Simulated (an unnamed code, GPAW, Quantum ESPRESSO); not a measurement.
**Bands by layer and vacuum level of monolayer T-TaSe2**

Aim: the bands that angle-resolved photoemission would see on monolayer T-TaSe2, and the vacuum level. The plain 1×1 cell leaves out the charge-density wave that the real sheet forms. Spin–orbit coupling is left out of the bands unless a step names it.

Calculated with the unnamed code, Quantum ESPRESSO 7.5 and GPAW 26.7.0; DFT, LDA, plane-wave PAW, default files, scalar-relativistic, in the first sound run; inputs show where later runs differ.

## (1) The starting structure

It takes space group P-3m1 (No. 164, trigonal). Conventional cell: a = 3.510 Å, b = 3.510 Å, c = 6.600 Å, α = 90.00°, β = 90.00°, γ = 120.00°. Nearest to Ta lie 6 Se at 2.60 Å. Se has 3 Ta at 2.60 Å nearest. Farther neighbours and most contacts between anions are not listed.

As a file:

```cif
data_structure
_symmetry_space_group_name_H-M 'P-3m1'
_symmetry_Int_Tables_number 164
_cell_length_a 3.5098
_cell_length_b 3.5098
_cell_length_c 6.5996
_cell_angle_alpha 90.000
_cell_angle_beta 90.000
_cell_angle_gamma 120.000
_cell_volume 70.41
loop_
_atom_site_label
_atom_site_type_symbol
_atom_site_symmetry_multiplicity
_atom_site_Wyckoff_symbol
_atom_site_fract_x
_atom_site_fract_y
_atom_site_fract_z
_atom_site_occupancy
Ta1 Ta 1 a 0.00000 0.00000 0.00000 1
Se1 Se 2 d 0.33333 0.66667 0.24661 1
```

## (2) The crystal that the slab is cut from

The crystal itself, as given and without relaxation, is the reference for what the surface changes.

input.yaml reads:

```yaml
crystal:
  lattice:
    - [3.5098476785, 0.0, 0.0]
    - [-1.7549238393, 3.039617253, 0.0]
    - [0.0, 0.0, 6.59959885]
  atoms:
    - { symbol: Ta, position: [0.0, 0.0, 0.0] }
    - { symbol: Se, position: [0.3333333333, 0.6666666667, 0.24660727] }
    - { symbol: Se, position: [0.6666666667, 0.3333333333, 0.75339273] }
kpoints:
  mp_grid: { grid: [12, 12, 6] }
scf:
  occupations: { method: fermi_dirac, width: 0.05 }
  n_extra_bands: 12
hamiltonian:
  xc: lda
  pseudopotentials: { kind: paw }
output:
  forces: true
  stress: true
  efg: { contact_densities: true }
  dos:
    projected: true
    de: 0.05
    e_range: [-30, 12]
    nscf_kmesh: { grid: [18, 18, 8] }
```

Started as:

```console
dft run input.yaml --threads 4 --pin off --max-ram 12288MiB --backend cpu --events-out ev --progress --plain --runs-dir out
```

Numbers of over 12 decimals in the logs are rounded to 6 here.

The log of the run:

```text
scf.n_extra_bands = 12 over 23 filled bands (N_el = 45.0): the run solves 35 bands
Ta: output.efg is read without spin–orbit coupling, which moves field gradients at and beside such atoms by some per cent and up to a factor of two; PAW files take it under magnetization.noncollinear and magnetization.spin_orbit
Engine: dft, x86_64-unknown-linux-gnu
Pseudopotentials: kind: paw
Pseudopotential: Ta, paw, valence charge 13, recommended cutoff 420 eV (normal), Ta.paw
Pseudopotential: Se, paw, valence charge 16, recommended cutoff 420 eV (normal), Se.paw
Functional definition: SPW92
  exchange = slater_x
  correlation = pw_c
Crystal: 3 atoms, lattice volume = 70.408 Å³
Basis set: ecut = 420 eV, 1349 PW (Γ)
Bands: 35, of which v1, the nominal top of the filled ones, is band 23 counted from 1 (22 counted from 0)
Symmetry: 12 space group operations
Space group: P-3m1 (ITA 164), of the structure as read, at distance tolerance 4.1e-5 Å
k-points: 100 of 864
Non-local potential: Ta, projectors of the file, l = 0: 3, l = 1: 2, l = 2: 2, l = 3: 1
Non-local potential: Se, projectors of the file, l = 0: 2, l = 1: 2, l = 2: 3, l = 3: 1
PAW form: soft (Blöchl's): semilocal exchange-correlation on the pseudo side does not see the compensation charge
PAW frozen core: Ta, regenerated for the run's functional, and the local potential with it (the file was generated under x = pbe(κ = 0.804, μ = 0.219515), c = pbe(β = 0.066725))
PAW frozen core: Se, regenerated for the run's functional, and the local potential with it (the file was generated under x = pbe(κ = 0.804, μ = 0.219515), c = pbe(β = 0.066725))
PAW one-centre angular grid: Ta, 590 points (default); XC on 64 Gauss nodes
PAW one-centre angular grid: Se, 590 points (default); XC on 64 Gauss nodes
Initial density: superposition of atomic densities (neutral atoms: chi_scale 0, normalization atom), corrected by the library's trained network
Initial wavefunctions: pseudopotential atomic-orbital guess
Functional: x = slater, c = lda
SCF iter   1: F=—  HF=-20451.482915 eV  |F-HF|=—  |Δ(HF+E_count)|=         —  Δρ=4.65e-3  dr2=1.54e-2  ethr=1.77e-3  ⟨swp⟩=5.7  Hψ=15397  notcnv=0  defer=85
preconditioner: auto → LDOS  [metal: Δε(μ)=0.040 eV  Ē_g=12.426 eV  σ=0.050 eV  W_gap=0.19  n_scr=22 (ndim 8)  ℏωp=18.2 eV  f_vac=0.097  D(μ)=1.62/eV (n_scr^D=4)  β→1.0]
SCF iter   2: F=—  HF=-20451.480203 eV  |F-HF|=—  |Δ(HF+E_count)|=   2.71e-3  Δρ=9.11e-4  dr2=5.71e-4  ethr=3.41e-5  ⟨swp⟩=2.7  Hψ=6501  notcnv=0  defer=463
SCF iter   3: F=—  HF=-20451.480039 eV  |F-HF|=—  |Δ(HF+E_count)|=   1.64e-4  Δρ=4.86e-4  dr2=5.24e-4  ethr=1.27e-6  ⟨swp⟩=2.0  Hψ=5094  notcnv=0  defer=463
SCF iter   4: F=—  HF=-20451.479896 eV  |F-HF|=—  |Δ(HF+E_count)|=   1.43e-4  Δρ=1.54e-4  dr2=3.83e-5  ethr=1.17e-6  ⟨swp⟩=2.7  Hψ=5135  notcnv=0  defer=463
SCF iter   5: F=—  HF=-20451.479880 eV  |F-HF|=—  |Δ(HF+E_count)|=   1.55e-5  Δρ=3.70e-5  dr2=2.38e-6  ethr=8.50e-8  ⟨swp⟩=2.0  Hψ=5053  notcnv=0  defer=463
SCF iter   6: F=-20451.479880 eV  HF=-20451.479880 eV  |F-HF|=4.81e-8  |Δ(HF+E_count)|=   6.02e-7  Δρ=7.71e-6  dr2=6.41e-8  ethr=2.22e-10  ⟨swp⟩=7.8  Hψ=19571  notcnv=0
SCF 1 converged in 6 iterations: F = -20451.479880 eV  dr2 = 6.41e-8
  greatest PAW one-centre occupation: 1.000 electrons in one spin orbital (limit 2), on the Ta atom at site 0 (counted from 0), in its partial waves of l = 0
NSCF: frozen V_eff on 266 k-points
SCF converged after 6 iterations
Free energy (F): -20451.479880 eV
Harris-Foulkes:  -20451.479880 eV  (|F-HF|=4.81e-8)
Internal energy: -20451.466454 eV  (E = F + TS)
E sigma→0 (E₀):  -20451.473167 eV
Entropy (-TS):   -0.013425 eV (-4.475 meV/atom)
Fermi energy:    10.398420 eV
--- Per-component energies (eV) ---
  E_band       = -936.760752
  E_kinetic    = 603.661718
  E_local      = -6022.600471  (includes V_loc(G=0)·N_el)
  E_nonlocal   = -1158.402870
  E_hartree    = 2866.365133
  E_xc         = -424.039552
  E_vxc        = -401.094498  (∫ρ·V_xc dr)
  E_paw        = -11802.656027  (= ΣΔE_a)
  E_vpaw       = 308.955453  (= ΣTr[D̂ρ^β])
  E_aug_tail   = -0.001023  (compensation charges beyond the density's cutoff)
  E_ewald      = -4518.486989
  E_core_change = 4.693627  (= ΣΔE_core)
  E_smearing   = -0.013425  (= −TS)
  E_closure    = 0.000000  (closes the sum)
  Σ components = -20451.479880   (vs F -20451.479880, Δ=0.00e0)
--- Forces (eV/Å), atoms counted from 1 ---
  atom   1  Ta     0.00000000     0.00000000     0.00000000
  atom   2  Se     0.00000000     0.00000000    -0.22913339
  atom   3  Se    -0.00000000    -0.00000000     0.22913339
  max |Σ_I F_I| component: 1.16e-18 eV/Å
--- Stress (GPa, compression-positive) ---
       -5.665009      -0.000000       0.000000
       -0.000000      -5.665009       0.000000
        0.000000       0.000000      -3.654166
  P = ⅓ Tr σ = -4.9947 GPa (-49.947 kbar)
--- PAW observables at the nuclei: V_zz in 10²¹ V/m², potentials from the cell's mean, atoms counted from 1 ---
  atom   1  Ta V_zz =   -19.243772   η = 0.0000   by run symmetry: allowed
            electrostatic potential = -14487.747919 V   contact ρ = 8123664.311119 e/Å³
  atom   2  Se V_zz =    -2.671695   η = 0.0000   by run symmetry: allowed
            electrostatic potential = -4713.160099 V   contact ρ = 261629.600718 e/Å³
  atom   3  Se V_zz =    -2.671695   η = 0.0000   by run symmetry: allowed
            electrostatic potential = -4713.160099 V   contact ρ = 261629.600718 e/Å³
--- Band table (eV; the first three rows and the last of 100) ---
  k-point 0: bands = [... 19 lower, 9.1115, 10.2826, 10.2826, 10.3052, 10.5162, 10.5162, 14.2563, 14.2563, ... 8 higher]
  k-point 1: bands = [... 19 lower, 8.5238, 10.2589, 10.2589, 10.5138, 10.5138, 10.6477, 14.3119, 14.3119, ... 8 higher]
  k-point 2: bands = [... 19 lower, 7.6342, 10.2125, 10.2125, 10.5088, 10.5088, 10.9712, 14.4250, 14.4250, ... 8 higher]
  k-point 99: bands = [... 19 lower, 6.9424, 7.1924, 7.1924, 11.5972, 11.6001, 11.6001, 14.8209, 14.8209, ... 8 higher]
```

It took 3 s on 4 threads of AMD EPYC 9R45 (Zen 5), shared host; peak memory 0.63 GiB.

In the SCF lines HF is the Harris–Foulkes energy and dr2 the Hartree energy of the density residual, in eV; the loop may stop once dr2 is under the threshold and the program's other checks hold. Hψ counts applications of the Hamiltonian.

Numbers from this step:

- free energy: -20451.4799 eV
- energy at zero smearing: -20451.4732 eV
- smearing term TS: 0.01343 eV
- Fermi energy: 10.40 eV
- symmetry operations: 12
- pressure: -4.995 GPa
- zero of energy: Fermi level
- share of occupied states in no projected shell: 0.0095 of the occupied states in the window
- DOS at the Fermi level: 1.904 states/eV/cell

Recipe: projected DOS times atomic cross section and asymmetry factor (linear light, 54.7° from the polarisation), occupied states only, Fermi edge at 20 K, a Lorentzian width of 0.05 eV growing by 0.08 eV per eV of binding energy, and a resolution of 0.35 eV. The files freeze Ta 4f, so the spectra stop above those lines. Curves are cut 10 eV under the photon energy, above any shell that the free atom's threshold puts out of reach, or at the lower edge of the window: 11.2 eV at 21.2 eV, 16.1 eV at 150 eV, 16.1 eV at 400 eV, 16.1 eV at 1486.7 eV and 16.1 eV at 8047.8 eV. Matrix elements of the solid and inelastic losses aren't modelled, nor non-dipole terms, which matter above 3 keV.

Share of each shell in the spectrum's area (%), by photon energy:

```csv
shell,21.2 eV,150 eV,400 eV,1486.7 eV,8047.8 eV
Ta 6s,0.0,0.9,0.8,0.9,2.8
Ta 5d,51.5,9.8,18.6,32.4,24.3
Se 4s,0.0,39.2,28.3,26.3,47.2
Se 4p,48.4,49.9,52.1,40.2,25.4
```

At this lattice the functional leaves a pressure of -5.0 GPa, which narrows the bands against the functional's own equilibrium. At the Fermi level the DOS is 1.90 states/eV a cell, and on the broadened curves Ta 5d holds 72 % of the total there.

## (3) Relaxation

System of this step: TaSe2. The cell holds 3 atoms: 2 Se and 1 Ta. Its edges and angles: a = 3.510 Å, b = 3.510 Å, c = 18.255 Å, α = 90.0°, β = 90.0°, γ = 120.0°. It derives from TaSe2. How the cell was made: sheets cut from a layered crystal; 1 sheet. Regions: L1, 1 atom (1 Se); L2, 1 atom (1 Ta); L3, 1 atom (1 Se). Vacuum lies along c.

The cut or typed positions aren't at rest, and spectra shift with geometry, so the relaxation comes first. A dispersion term is on. Its parameters are those fitted for PBE, a rough choice beside LDA, which binds strongly by itself.

input.yaml reads:

```yaml
crystal:
  lattice:
    - [3.509847679, 0.0, 0.0]
    - [-1.754923839, 3.039617253, 0.0]
    - [0.0, 0.0, 18.255018111]
  atoms:
    - { symbol: Se, position: [0.333333333, 0.666666667, 0.589154064] }
    - { symbol: Ta, position: [0.0, 0.0, 0.5], spin: -0.6 }
    - { symbol: Se, position: [0.666666667, 0.333333333, 0.410845936] }
magnetization:
  spin_polarized: true
kpoints:
  mp_grid: { grid: [12, 12, 1] }
scf:
  occupations: { method: fermi_dirac, width: 0.05 }
  n_extra_bands: 8
hamiltonian:
  xc: lda
  pseudopotentials: { kind: paw }
  dispersion: d3bj
output:
  forces: true
  write_potential: true
  volumetric_format: []
relax:
  f_tol: 0.03
  max_steps: 45
  cell: { fix: [c, alpha, beta] }
```

The log of the run:

```text
Warning: the engine holds no damping parameters fitted to this dispersion correction and functional, so the run takes those fitted to pbe (hamiltonian.dispersion, under Limitations)
[...]
Crystal: 3 atoms, lattice volume = 194.755 Å³
Basis set: ecut = 420 eV, 3799 PW (Γ)
Bands: 31, of which v1, the nominal top of the filled ones, is band 23 counted from 1 (22 counted from 0)
Symmetry: 12 space group operations
[...]
k-points: 19 of 144
[...]
Starting moments: Σ|m| = 0.6 μB on 1 of 3 sites
[...]
iter 1 solved again at ethr=2.57e-3 eV; its pass at ethr=3.10e-3 eV (dr2=1.15e0 eV) is discarded
SCF iter   1: F=—  HF=-20452.689651 eV  |F-HF|=—  |Δ(HF+E_count)|=         —  Δρ=1.20e-2 (↑1.04e-2 ↓1.20e-2)  dr2=1.16e0  dr2_m=1.56e-2  M=-0.240 μB ∫|m|=0.341 μB  β_m=0.30  ethr=2.57e-3  ⟨swp⟩=1.4  Hψ=7237  notcnv=0
[...]
spin=Collinear: LDOS preconditioning applied to the charge; magnetization (m = ρ↑ − ρ↓) channel mixes plain (no charge-response kernel on spin).
SCF iter   2: F=—  HF=-20452.391441 eV  |F-HF|=—  |Δ(HF+E_count)|=   2.98e-1  Δρ=8.17e-3 (↑6.73e-3 ↓8.17e-3)  dr2=4.31e-1  dr2_m=9.48e-3  M=-0.211 μB ∫|m|=0.308 μB  β_m=0.50  ethr=2.57e-3  ⟨swp⟩=2.5  Hψ=1663  notcnv=0  defer=2
[...]
SCF iter  10: F=-20452.266144 eV  HF=-20452.266144 eV  |F-HF|=2.91e-11  |Δ(HF+E_count)|=  8.00e-10  Δρ=1.72e-7 (↑1.72e-7 ↓1.38e-7)  dr2=8.00e-11  dr2_m=2.63e-11  M=-0.000 μB ∫|m|=0.000 μB  ethr=8.85e-12  ⟨swp⟩=6.0  Hψ=6279  notcnv=0
WARN: the starting moments were not kept: the SCF closed with an absolute magnetisation of 3.9e-6 μB, where they sum to 0.6 μB in size (1 site). That is at most 0.1 of that sum. Measured as dr2_m measures the in/out step, that magnetisation stands 1.2e-12 eV from none, at or under the dr2_threshold of 1.0e-7 eV: it is no larger than a step whose dr2_m would equal this threshold. The system may hold no moment; this SC [...]
SCF 1 converged in 10 iterations: F = -20452.266144 eV  dr2 = 8.00e-11
[...]
relax step   1: F+E_penalty+E_count = -20452.26614409 eV  Δ(F+E_penalty+E_count) = +0.000e0 eV  max|allowed force component| = 4.931e-1 eV/Å  Δτ_max = 0.0000 Å  P = -2.288 GPa  Ω = 194.755 Å³  fix = [c, alpha, beta]  reactions: c -1.328 GPa  (10 SCF iters, dr2 threshold 1.00e-7 eV, accepted)
Crystal: 3 atoms, lattice volume = 176.277 Å³
Basis set: ecut = 420 eV, 3493 PW (Γ)
[...]
Starting moments: Σ|m| = 0.6 μB on 1 of 3 sites; this step starts from the density that it was given
[...]
SCF iter   9: F=-20452.364774 eV  HF=-20452.364774 eV  |F-HF|=4.37e-11  |Δ(HF+E_count)|=   3.14e-9  Δρ=3.70e-7 (↑3.70e-7 ↓2.00e-7)  dr2=6.00e-10  dr2_m=4.83e-11  M=-0.000 μB ∫|m|=0.000 μB  ethr=1.60e-11  ⟨swp⟩=7.0  Hψ=6616  notcnv=0
the starting moments were not kept: the SCF closed with an absolute magnetisation of 1.5e-5 μB, where they sum to 0.6 μB in size (1 site). That is at most 0.1 of that sum. Measured as dr2_m measures the in/out step, that magnetisation stands 3.1e-11 eV from none, at or under the dr2_threshold of 3.0e-7 eV: it is no larger than a step whose dr2_m would equal this threshold.
SCF 2 converged in 9 iterations: F = -20452.364774 eV  dr2 = 6.00e-10
relax step   2: F+E_penalty+E_count = -20452.36477419 eV  Δ(F+E_penalty+E_count) = -9.863e-2 eV  max|allowed force component| = 7.271e-1 eV/Å  Δτ_max = 0.0027 Å  P = +1.674 GPa  Ω = 176.277 Å³  energy of the carried Pulay correction = +1.434e-3 eV  fix = [c, alpha, beta]  reactions: c +2.140 GPa  (9 SCF iters, dr2 threshold 3.00e-7 eV, accepted)
Crystal: 3 atoms, lattice volume = 177.529 Å³
[...]
SCF iter   7: F=-20452.396940 eV  HF=-20452.396940 eV  |F-HF|=2.51e-9  |Δ(HF+E_count)|=   9.23e-8  Δρ=8.95e-7 (↑8.38e-7 ↓8.95e-7)  dr2=3.89e-9  dr2_m=4.11e-11  M=0.000 μB ∫|m|=0.000 μB  ethr=1.78e-10  ⟨swp⟩=7.9  Hψ=7912  notcnv=0
[...]
SCF 3 converged in 7 iterations: F = -20452.396940 eV  dr2 = 3.89e-9
relax step   3: F+E_penalty+E_count = -20452.39693966 eV  Δ(F+E_penalty+E_count) = -3.217e-2 eV  max|allowed force component| = 2.042e-1 eV/Å  Δτ_max = 0.0541 Å  P = -0.278 GPa  Ω = 177.529 Å³  energy of the carried Pulay correction = +1.332e-3 eV  fix = [c, alpha, beta]  reactions: c -0.628 GPa  (7 SCF iters, dr2 threshold 3.00e-7 eV, accepted)
[...]
relax step   4: F+E_penalty+E_count = -20452.40010559 eV  Δ(F+E_penalty+E_count) = -3.166e-3 eV  max|allowed force component| = 3.223e-3 eV/Å  Δτ_max = 0.0201 Å  P = -0.062 GPa  Ω = 179.050 Å³  energy of the carried Pulay correction = +1.209e-3 eV  fix = [c, alpha, beta]  reactions: c -0.017 GPa  (6 SCF iters, dr2 threshold 3.00e-7 eV, accepted)
[...]
relax step   5: F+E_penalty+E_count = -20452.40026457 eV  Δ(F+E_penalty+E_count) = -1.590e-4 eV  max|allowed force component| = 1.710e-3 eV/Å  Δτ_max = 0.0018 Å  P = +0.003 GPa  Ω = 178.555 Å³  energy of the carried Pulay correction = +1.249e-3 eV  fix = [c, alpha, beta]  reactions: c -0.002 GPa  (6 SCF iters, dr2 threshold 1.78e-8 eV, accepted)
[...]
SCF iter   7: F=-20452.399193 eV  HF=-20452.399193 eV  |F-HF|=2.91e-11  |Δ(HF+E_count)|=  3.64e-12  Δρ=5.22e-9 (↑4.55e-9 ↓5.22e-9)  dr2=2.97e-13  dr2_m=4.03e-15  M=-0.000 μB ∫|m|=0.000 μB  ethr=1.00e-12  ⟨swp⟩=6.2  Hψ=5301  notcnv=0
[...]
SCF 6 converged in 7 iterations: F = -20452.399193 eV  dr2 = 2.97e-13
relax step   6: F+E_penalty+E_count = -20452.39919321 eV  Δ(F+E_penalty+E_count) = +1.071e-3 eV  max|allowed force component| = 1.939e-3 eV/Å  Δτ_max = 0.0000 Å  P = +0.001 GPa  Ω = 178.555 Å³  fix = [c, alpha, beta]  reactions: c -0.003 GPa  stress off target by 2.34e-3 GPa on what of the cell is left free  SCF on the basis re-selected at this cell (its energy is not comparable with the rows above)  (7 SCF iters)
basis re-selected at this cell: Δ(F+E_penalty+E_count) = +1.071e-3 eV, ΔP = -0.003 GPa vs the last step (what re-selecting the basis moved, of the pressure what is left beyond the Pulay correction that the steps carried, after the strain that the cell walked since its last selection, with what the two solves' SCF thresholds leave and, on support functions, any second-order correction that the steps lacked; it is no m [...]
WARN: The output density's exchange-correlation potential varies sharply where the density is thin. Do not read a vacuum level from v_tot or v_xc, or from such a field of the output density. On a cell that repeats whose density bears no net charge and no dipole along the vacuum's axis use v_es (v_loc + v_h of the components); under efield.dipole_correction with no amplitude use v_es + v_field, which holds any externa [...]
SCF converged after 7 iterations
Magnetization: -0.0000 μB (22.5000 up, 22.5000 down)
Absolute magnetization: 0.0000 μB (∫|ρ↑−ρ↓|, with the PAW one-centre terms)
[...]
Per-site moments (μB) at R_I (Å): [(7.491202786883732e-9, 1.053479), (-7.636033591879795e-8, 1.053479), (7.49120284962943e-9, 1.053479)]
Free energy (F): -20452.399193 eV
[...]
Internal energy: -20452.385625 eV  (E = F + TS)
E sigma→0 (E₀):  -20452.392409 eV
Entropy (-TS):   -0.013569 eV (-4.523 meV/atom)
Fermi energy:    1.099750 eV
[...]
--- Forces (eV/Å), atoms counted from 1 ---
  atom   1  Se    -0.00000000    -0.00000000     0.00193874
  atom   2  Ta    -0.00000000    -0.00000000     0.00000000
  atom   3  Se     0.00000000     0.00000000    -0.00193874
  max |Σ_I F_I| component: 2.31e-18 eV/Å
--- Stress (GPa, compression-positive) ---
        0.002341      -0.000000       0.000000
        0.000000       0.002341      -0.000000
       -0.000000      -0.000000      -0.003056
  P = ⅓ Tr σ = 0.0005 GPa (0.005 kbar)
--- Band table (eV; the first three rows and the last of 38) ---
  k-point 0 ↑: bands = [... 19 lower, -1.5378, 1.0659, 1.4220, 1.4220, 1.4568, 1.4568, 5.1890, 5.4381, ... 4 higher]
  k-point 1 ↑: bands = [... 19 lower, -1.0840, 0.2299, 0.7133, 1.1311, 1.9674, 2.1502, 4.8811, 5.3843, ... 4 higher]
  k-point 2 ↑: bands = [... 19 lower, -1.3270, -0.7308, 0.1279, 0.9505, 2.2416, 2.6968, 4.3258, 5.3484, ... 4 higher]
  k-point 18 ↓: bands = [... 19 lower, -2.3421, -2.2653, -2.2653, 2.6366, 2.6366, 2.8936, 5.4799, 5.4799, ... 4 higher]
--- Relaxed structure (5 steps of the walk, 5 accepted, 1 SCFs on fresh bases) ---
  F+E_penalty+E_count = -20452.39919321 eV   max|allowed force component| = 1.939e-3 eV/Å   (the final SCF, on the basis selected at the relaxed cell)
  cell:  # Å, volume = 178.5549 Å³
    - [3.360697, -2.76407979550264e-10, 0]
    - [-1.680349, 2.910449, 0]
    - [0, 0, 18.255018111]
  atoms:
    - { symbol: Se, position: [0.333333, 0.666667, 0.590967] }
    - { symbol: Ta, position: [0, 0, 0.5] }
    - { symbol: Se, position: [0.666667, 0.333333, 0.409033] }
```

It took 6.1 s on 4 threads; peak memory 0.68 GiB; 22 s of CPU time.

Relaxation path:

```csv
step,energy less that of the first step (eV),largest force component (eV/Å),pressure (GPa),volume (Å³)
1,0.0000,0.4931,-2.29,194.76
2,-0.0986,0.7271,1.67,176.28
3,-0.1308,0.2042,-0.28,177.53
4,-0.1340,0.0032,-0.06,179.05
5,-0.1341,0.0017,0.00,178.55
6*,-0.1330,0.0019,0.00,178.55
```

Relaxation steps marked * repeat the geometry before them on a plane-wave basis chosen anew for their cell, so energy and pressure can jump there.

The run keeps the 12 symmetry operations that it works with, so distortions that break them were not tested.

```csv
cell as run,before,after,change
a (Å),3.510,3.361,-4.2 %
b (Å),3.510,3.361,-4.2 %
```

The atoms that moved most (Å, along periodic axes as changes of fractional coordinates times the final cell, across vacuum about the mean position):

```csv
atom,dx,dy,dz,length
Se1,0.000,0.000,0.033,0.033
Se3,0.000,0.000,-0.033,0.033
```

Final coordinates:

```xyz
3
Lattice="3.3607 0.0000 0.0000 -1.6803 2.9104 0.0000 0.0000 0.0000 18.2550" Properties=species:S:1:pos:R:3
Se    0.0000    1.9403   10.7881
Ta    0.0000    0.0000    9.1275
Se    1.6803    0.9701    7.4669
```

Numbers from this step:

```yaml
free_energy: -20452.3992 eV
energy_at_zero_smearing: -20452.3924 eV
smearing_term_ts: 0.01357 eV
fermi_energy: 1.100 eV
pressure: 5.42e-4 GPa
work_function_upper_face: 4.920 eV
work_function_lower_face: 4.920 eV
```

The relaxation ends with a largest force component of 0.0019 eV/Å. No moment survives the cycle: this start ends non-magnetic.

(Continued in part 2 of 8.)

[Logs are printed without paths, hosts, clocks, repeated set-up lines and the standing remarks that a program may print on its own settings, such as how far it seeks lower states.]

[Hosts, paths, dates, database ids (printed as entryN), source tags and the programs' standing remarks are cut or masked in the printed files.]

[Maps of the electrostatic potential energy from the unnamed code leave out the sawtooth potential of an applied field or a dipole correction, so their vacuum need not be flat; work functions include it.]
